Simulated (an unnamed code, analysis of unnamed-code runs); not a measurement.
# Charge state 0 of V_Li in LiNbF6 (R-3), part 2 of 2

Aim: the structure, spin and electronic states of V_Li in LiNbF6 (R-3) with charge 0. The model is a cell of 64 host atoms with 1 Li taken out.

unnamed code; plane-wave PAW DFT, PBEsol; relaxation and single points of a defect supercell.

So far: The starting structure; Relaxing the atoms, PBEsol.

### 3. Levels and charges at this geometry

Level of this step: plane-wave PAW DFT, PBEsol; single point of a neutral defect supercell on the structure relaxed with PBEsol (unnamed code).

This run also reports how far each state near the gap is spread, and the spin density at the nuclei.

Contents of q0_M1.point/input.yaml:

```yaml
crystal:
  checkpoint: "../q0_M1.relax_smeared.run"
  host: checkpoint
basis:
  ecutwfc: 420
  xc_grid: 2
hamiltonian:
  xc: pbesol
kpoints:
  mp_grid: { grid: [1, 1, 1] }
magnetization:
  spin_polarized: true
  initial_magnetization: 1
  spin_locking: { lock_magnetization: hard }
scf:
  occupations: { method: fermi_dirac, width: 0.01 }
  max_iter: 60
output:
  forces: true
  eigenvalues: true
  charged_corrections:
    epsilon: 2.11
    static_epsilon: 6.37
    defect_position: [0.25, 0.25, 0.75]
  eigenstates: { localisation: true }
  populations: true
  efg: {}
  band_densities: [{ bands: [v1, v1] }, { bands: [c1, c1] }]
  write_density: true
  write_potential: true
  volumetric_format: npy
checkpoint:
  read: "../q0_M1.relax_smeared.run"
  write: "../q0_M1.point.run"
  compress: false
  write_wavefunctions: false
  write_every: 100000
```

The run is started by

```bash
$ dft run input.yaml --threads 4 --pin off --max-ram 7536MiB --backend cpu --events-out ev --progress --plain --runs-dir out
```

Numbers of over 12 decimals in the logs are rounded to 6 here.

What it wrote:

```text
[...]
crystal.checkpoint: the structure is that of <dir>, a `relax` run, at its step 6: its result, under pbesol at a charge of 0 e; 63 atoms read, 0 with a starting moment; crystal.structure_sha256 for this input is
Nb: output.efg is read without spin–orbit coupling, which moves field gradients at and beside such atoms by some per cent and up to a factor of two; PAW files take it under magnetization.noncollinear and magnetization.spin_orbit
[...]
Crystal: 63 atoms, lattice volume = 972.017 Å³
Basis set: ecut = 420 eV, 18907 PW (Γ), exchange–correlation on 150×150×150 points (8 copies of the dense FFT grid, shifted against one another)
Bands: 294, of which v1, the nominal top of the filled ones, is band 231 counted from 1 (230 counted from 0)
Symmetry: 1 space group operations
[...]
k-points: 1
[...]
Stability of the state it starts from, as read at its close in the collinear treatment: not read negative (Ritz values of 1 − χ₀K, real part plus size of imaginary part, from 1.0 to 1.1, by its mixing steps under no symmetry); [...]
Starting moments: Σ|m| = 1 μB on 63 of 63 sites; this step starts from the density that it was given
[...]
SCF iter   1: F=—  HF=-75865.511928 eV  |F-HF|=—  |Δ(HF+E_count)|=         —  Δρ=2.28e-6 (↑2.43e-7 ↓2.28e-6)  dr2=5.30e-8  dr2_m=1.17e-8  M=1.000 μB ∫|m|=1.162 μB  β_m=0.30  ethr=3.64e-11  ⟨swp⟩=3.0  Hψ=950  notcnv=0
[...]
spin=Collinear: Resta preconditioning applied to the charge; magnetization (m = ρ↑ − ρ↓) channel mixes plain (no charge-response kernel on spin).
SCF iter   2: F=—  HF=-75865.511928 eV  |F-HF|=—  |Δ(HF+E_count)|=   1.33e-8  Δρ=6.43e-6 (↑5.02e-7 ↓6.43e-6)  dr2=4.36e-7  dr2_m=8.31e-8  M=1.000 μB ∫|m|=1.162 μB  β_m=0.19  ethr=1.15e-11  ⟨swp⟩=6.5  Hψ=2655  notcnv=0  recentre
SCF iter   3: F=-75865.511928 eV  HF=-75865.511928 eV  |F-HF|=2.91e-11  |Δ(HF+E_count)|=   1.46e-8  Δρ=3.84e-7 (↑1.85e-7 ↓3.84e-7)  dr2=1.93e-9  dr2_m=3.96e-10  M=1.000 μB ∫|m|=1.162 μB  ethr=1.15e-11  ⟨swp⟩=5.0  Hψ=2716  notcnv=0
SCF 1 converged in 3 iterations: F = -75865.511928 eV  dr2 = 1.93e-9
[...]
SCF converged after 3 iterations
[...]
Magnetization: 1.0000 μB (231.0000 up, 230.0000 down)
Absolute magnetization: 1.1622 μB (∫|ρ↑−ρ↓|, with the PAW one-centre terms)
[...]
Per-site moments (μB) at R_I (Å): [(-0.000120378, 0.834873), (-0.00413216, 0.765426), (0.020336, 0.786618), [... 60 left out ...]
Free energy (F): -75865.511928 eV
[...]
Internal energy: -75865.492791 eV  (E = F + TS)
E sigma→0 (E₀):  -75865.502359 eV
Entropy (-TS):   -0.019137 eV (-0.304 meV/atom)
Fermi energy:    -1.126559 (↑ 1.518780, ↓ -1.126559) eV
[...]
--- Forces (eV/Å), atoms counted from 1 ---
  atom   1  Li     0.00005698    -0.00001773     0.00002071
  atom   2  Nb     0.00020940     0.00024969     0.00064934
  [... 7 atoms left out ...]
  atom  10  F      0.00014365    -0.00004733    -0.00022197
  atom  11  F      0.00013755     0.00003984     0.00008060
  atom  12  F      0.00012115    -0.00005736     0.00008299
  atom  13  F     -0.00015016    -0.00022277    -0.00002433
  atom  14  F     -0.00034169    -0.00066527    -0.00066619
  atom  15  F     -0.00002731     0.00061309     0.00030362
  [... 17 atoms left out ...]
  atom  33  Nb    -0.00016036    -0.00078107    -0.00072692
  [... 7 atoms left out ...]
  atom  41  Nb    -0.00015100     0.00001613     0.00021251
  [... 15 atoms left out ...]
  atom  57  Nb    -0.00065426     0.00023340    -0.00073242
  [... 6 atoms left out ...]
  max |Σ_I F_I| component: 3.84e-6 eV/Å
--- PAW observables at the nuclei: V_zz in 10²¹ V/m², potentials from the cell's mean, atoms counted from 1 ---
  [... 2 lines on atoms farther from the defect left out ...]
  atom   2  Nb V_zz =    -3.039956   η = 0.0078   by run symmetry: allowed
            electrostatic potential = -6124.828637 V   contact ρ = 540059.906860 e/Å³   contact ρ_s (e/Å³): all electrons -0.045523, valence -0.050480
  [... 14 lines on atoms farther from the defect left out ...]
  atom  10  F  V_zz =    +0.601960   η = 0.0053   by run symmetry: allowed
[...]
atom  11  F  V_zz =    +0.607672   η = 0.0568   by run symmetry: allowed
[...]
atom  12  F  V_zz =    +0.607121   η = 0.0478   by run symmetry: allowed
[...]
atom  13  F  V_zz =    +0.601457   η = 0.0049   by run symmetry: allowed
[...]
atom  14  F  V_zz =    +0.606840   η = 0.0477   by run symmetry: allowed
[...]
atom  15  F  V_zz =    +0.607799   η = 0.0483   by run symmetry: allowed
[...]
atom  33  Nb V_zz =    -3.041372   η = 0.0059   by run symmetry: allowed
[...]
atom  41  Nb V_zz =    -3.036363   η = 0.0061   by run symmetry: allowed
[...]
atom  57  Nb V_zz =    -3.040643   η = 0.0072   by run symmetry: allowed
[...]
--- Band table (eV) ---
[...]
--- Löwdin populations: 63 sites ---
  site symbol       q [e]    m [muB]
     0     Li      2.2419    -0.0003
     1     Nb     11.0660    -0.0122
  [... 7 atoms left out ...]
     9      F      7.3023     0.0420
    10      F      7.3024     0.0419
    11      F      7.3024     0.0418
    12      F      7.3023     0.0420
    13      F      7.3024     0.0419
    14      F      7.3024     0.0418
  [... 17 atoms left out ...]
    32     Nb     11.0660    -0.0122
  [... 7 atoms left out ...]
    40     Nb     11.0660    -0.0122
  [... 15 atoms left out ...]
    56     Nb     11.0660    -0.0122
  [... 6 atoms left out ...]
  spilling = 0.004252 (of n_electrons = 461.000000)
--- Band densities, each state counted as filled ---
  window                                       electrons  max residual (eV)  cut levels
  bands: [v1, v1]                    1.000000 + 1.000000             3.2e-9           2
  bands: [c1, c1]                    1.000000 + 1.000000             8.9e-7           2
```

The job ended after 19 s (4 threads of Arm Neoverse V2, shared host; peak memory 1.9 GiB; 71 s of CPU time).

States next to the filling edge at the first k-point, on the run's own zero (eigenstates.tsv). The participation number counts the atoms that a state is spread over, of 63; bands count from 0.

| spin | band | energy (eV) | occupation | participation | largest share on | share |
| --- | --- | --- | --- | --- | --- | --- |
| down | 225 | -1.215 | 1.00 | 21.0 | F28 | 0.07 |
| down | 226 | -1.214 | 1.00 | 21.3 | F39 | 0.07 |
| down | 227 | -1.214 | 1.00 | 16.7 | F21 | 0.07 |
| down | 228 | -1.134 | 0.67 | 18.7 | F52 | 0.07 |
| down | 229 | -1.133 | 0.67 | 24.6 | F50 | 0.07 |
| down | 230 | -1.133 | 0.67 | 26.9 | F50 | 0.06 |
| down | 231 | 4.251 | 0.00 | 8.8 | Nb17 | 0.18 |
| down | 232 | 4.252 | 0.00 | 8.8 | Nb25 | 0.18 |
| down | 233 | 4.252 | 0.00 | 8.8 | Nb2 | 0.18 |
| down | 234 | 4.291 | 0.00 | 13.5 | Nb41 | 0.11 |
| down | 235 | 4.359 | 0.00 | 7.1 | Nb9 | 0.25 |
| up | 225 | -1.225 | 1.00 | 30.0 | F39 | 0.06 |
| up | 226 | -1.225 | 1.00 | 28.1 | F28 | 0.06 |
| up | 227 | -1.225 | 1.00 | 23.2 | F21 | 0.06 |
| up | 228 | -1.219 | 1.00 | 25.7 | F50 | 0.06 |
| up | 229 | -1.219 | 1.00 | 26.7 | F50 | 0.05 |
| up | 230 | -1.218 | 1.00 | 21.2 | F51 | 0.06 |
| up | 231 | 4.252 | 0.00 | 8.8 | Nb17 | 0.18 |
| up | 232 | 4.252 | 0.00 | 8.8 | Nb25 | 0.18 |
| up | 233 | 4.252 | 0.00 | 8.8 | Nb2 | 0.18 |
| up | 234 | 4.292 | 0.00 | 13.5 | Nb41 | 0.11 |
| up | 235 | 4.350 | 0.00 | 9.1 | Nb17 | 0.16 |

Löwdin populations of the atoms near the centre, and their excess over far atoms of the same element, which can also hold differences between inequivalent host sites (the log counts sites from 0):

| atom | distance from the centre (Å) | electrons | excess |
| --- | --- | --- | --- |
| F13 | 2.06 | 7.302 | -0.105 |
| F12 | 2.07 | 7.302 | -0.105 |
| F11 | 2.07 | 7.302 | -0.105 |
| F14 | 2.07 | 7.302 | -0.105 |
| F10 | 2.07 | 7.302 | -0.105 |
| F15 | 2.07 | 7.302 | -0.105 |
| Nb33 | 3.92 | 11.066 | 0.001 |
| Nb41 | 3.92 | 11.066 | 0.001 |

The largest moments in the atoms' spheres: F50 0.05, F53 0.05, F51 0.05, F52 0.05, F54 0.05, F55 0.05 μB.

Contact couplings A = (2/3) μ0 ge μB gN μN ρs / (2S h), for each element's most abundant magnetic isotope:

| atom | isotope | distance from the centre (Å) | contact spin density (e/Å³) | A (MHz) |
| --- | --- | --- | --- | --- |
| Nb41 | 93Nb | 3.92 | -0.0457 | -7.4 |
| Nb17 | 93Nb | 3.93 | -0.0457 | -7.4 |
| Nb2 | 93Nb | 3.92 | -0.0455 | -7.4 |
| Nb25 | 93Nb | 3.93 | -0.0455 | -7.4 |
| Nb57 | 93Nb | 3.92 | -0.0455 | -7.4 |
| Nb33 | 93Nb | 3.92 | -0.0454 | -7.4 |
| F50 | 19F | 5.85 | 0.00839 | 5.2 |
| F53 | 19F | 5.85 | 0.00839 | 5.2 |
| F51 | 19F | 5.85 | 0.00836 | 5.2 |
| F52 | 19F | 5.85 | 0.00836 | 5.2 |

Spin density in the ac plane at fractional y = 0.250, through the centre, with atoms of Li within 0.45 Å of it.

Ten even steps from '0' (-2.24 × 1e-4 e/Å³) to '9' (2.63 × 1e-4 e/Å³), each cell a mean:
```
3346874333344444444444444444333
4434775334433344444444444444334
7752254335665344544334434535334
6986233334775435774434433576534
4664333333454334566434443455433
3333233443322333333233333332333
3333333444333443333333344333444
4345653333335785334664344433676
5336574333304797434665334435466
4432654334653355433534444442444
4443333335885334333344444444444
4444443334576433334444444444444
4444664333344333334664444444444
4444465334433334434465444444444
4442544335665445663534334444444
4444333334763444576313334444444
4444444333444444444333344444444
4444444334334444444334334444444
4444333334444444444444443333444
4444553333444444444444443324554
4444565223332444444444433323476
4333554335554444444444443454445
3333333335754444444444444466433
3345543334554444444444444455433
```
Columns run along a (11.1 Å), rows up along c (11.1 Å). Atoms in or near the plane, at fractional coordinates: Li at (0.25, 0.25), Li at (0.75, 0.25), Li at (0.75, 0.75).

Electrostatic potential energy in the ac plane at fractional y = 0.250, through the centre, with atoms of Li within 0.45 Å of it. With pseudopotentials it is smooth inside the atoms' cores, unlike the true potential.

Values in eV, 13 rows by 16 columns, each cell a mean:
```
  9   9   9   9   9   8   8   8   8   8   8   8   8   8   8   8
  9   9   9   9   9   9   8   8   8   8   6   6   7   8   8   8
  9   9  10  10  10   9   9   8   8   8   3  -8  -4   6   8   8
  8   9   9  10  10  10   9   9   8   8   6  -4 -11   0   7   8
  8   8   9   9  10  10   9   9   8   8   8   7   4   4   7   8
  8   8   8   9   9   9   9   9   8   8   8   8   8   8   8   8
  8   8   8   8   8   8   8   8   8   8   8   8   8   8   8   8
  8   8   7   7   8   8   8   8   8   8   7   7   8   8   8   8
  8   8   4   0   4   7   8   8   8   8   4   0   4   7   8   8
  8   8   4 -10 -10   3   8   8   8   8   4 -10 -10   3   8   8
  8   8   7   3  -5   1   7   8   8   8   7   3  -5   1   7   8
  8   8   8   8   7   7   8   8   8   8   8   8   7   7   8   8
  8   8   8   8   8   8   8   8   8   8   8   8   8   8   8   8
```
Columns run along a (11.1 Å; values clipped at the 3rd and 97th percentile), rows up along c (11.1 Å). Atoms in or near the plane, at fractional coordinates: Li at (0.25, 0.25), Li at (0.75, 0.25), Li at (0.75, 0.75).

Valence density in the ac plane at fractional y = 0.250, through the centre, with atoms of Li within 0.45 Å of it. It is the smooth field of the valence electrons, not physical close to the nuclei.

Values in e/Å³, 13 rows by 16 columns, each cell a mean:
```
0.0 0.0 0.1 0.0 0.0 0.0 0.0 0.0 0.0 0.0 0.1 0.0 0.0 0.0 0.0 0.0
0.0 0.1 0.0 0.0 0.0 0.0 0.0 0.0 0.0 0.1 0.1 0.1 0.1 0.1 0.0 0.0
0.0 0.1 0.0 0.0 0.0 0.0 0.0 0.0 0.0 0.1 0.1 1.3 1.0 0.1 0.0 0.0
0.0 0.0 0.0 0.0 0.0 0.0 0.0 0.0 0.0 0.0 0.1 1.1 3.2 0.1 0.1 0.0
0.0 0.0 0.0 0.0 0.0 0.0 0.1 0.1 0.0 0.0 0.1 0.1 0.1 0.1 0.1 0.1
0.0 0.0 0.0 0.0 0.0 0.1 0.0 0.0 0.0 0.0 0.0 0.0 0.0 0.1 0.0 0.0
0.0 0.0 0.0 0.0 0.0 0.0 0.0 0.0 0.0 0.0 0.0 0.0 0.0 0.0 0.0 0.0
0.0 0.0 0.1 0.1 0.0 0.0 0.0 0.0 0.0 0.0 0.1 0.1 0.0 0.0 0.0 0.0
0.0 0.1 0.1 0.2 0.1 0.1 0.0 0.0 0.0 0.1 0.1 0.2 0.1 0.1 0.0 0.0
0.0 0.0 0.1 2.2 3.4 0.1 0.0 0.0 0.0 0.0 0.1 2.2 3.4 0.1 0.0 0.0
0.0 0.0 0.1 0.1 0.7 0.1 0.1 0.1 0.0 0.0 0.1 0.1 0.7 0.1 0.1 0.0
0.0 0.0 0.0 0.0 0.1 0.1 0.1 0.0 0.0 0.0 0.0 0.0 0.1 0.1 0.0 0.0
0.0 0.0 0.0 0.0 0.0 0.0 0.0 0.0 0.0 0.0 0.0 0.0 0.0 0.0 0.0 0.0
```
Columns run along a (11.1 Å), rows up along c (11.1 Å). Atoms in or near the plane, at fractional coordinates: Li at (0.25, 0.25), Li at (0.75, 0.25), Li at (0.75, 0.75).

From the caveats of place-levels on the PBEsol run of this state at the zone centre alone, each cut to its opening words:

- charge 0 (1 μB): its only k-point is the zone centre, where a defect's energies can be off by tenths of an eV or more
- charge 0 (1 μB): its alignment with the host at atomic sites is doubtful: the mean over the far sites moves by +0.0539 eV from their farther parts to their nearer, more than [...]
- charge 0 (1 μB): flagged: stability check not made

### 4. Outcome

```json
{"charge": "0", "total moment": "1.00 μB, locked in the input", "energy gained in the first finished relaxation of this state as set up": "0.96 eV, from the randomly displaced start", "largest displacement from the ideal sites": "0.06 Å", "atoms nearest to the centre": "F 2.06, F 2.07, F 2.07, F 2.07, F 2.07, F 2.07 Å", "states at the filling edge": "filled in part", "largest moment in an atom's sphere": "0.05 μB on F50; 5 others come within a tenth of that"}
```

At charge 0 the cell relaxes by 0.96 eV from its start (a figure that depends in part on that start) in its first finished relaxation; after the last one (PBEsol) atoms stand up to 0.06 Å from the ideal sites. place-levels (PBEsol) holds charge 0 at 1 μB, and puts (0/−1) at 0.42 eV above the valence top, with a gap of 5.46 eV. The energy fell by 0.963 eV from the randomly displaced start; against the sites as typed, F12 ends farthest off, by 0.06 Å, once the mean shift is taken out. Under PBEsol at the zone centre alone, some levels at the filling edge are filled in part, under a smearing of 0.01 eV. Under PBEsol the spin or a carrier reads as spread out; as far as it is, those hyperfine couplings shrink as the cell grows and aren't those of a centre alone. Limits: sampling at the zone centre alone can move energies of charged and open-shell states by tenths of an eV or more in cells of this size; PBEsol makes the gap too small and tends to spread out bound carriers.

[Logs are printed without paths, hosts, clocks, repeated set-up lines and the standing remarks that a program may print on its own settings, such as how far it seeks lower states.]

[Hosts, paths, dates, database ids (printed as entryN), source tags and the programs' standing remarks are cut or masked in the printed files.]

[A defect's name tells the site on which it was built; relaxed atoms can leave that site.]

[For some hosts the program warned that the k-mesh of the response run may be too coarse for force constants and the static dielectric constant; such warnings are not shown here.]
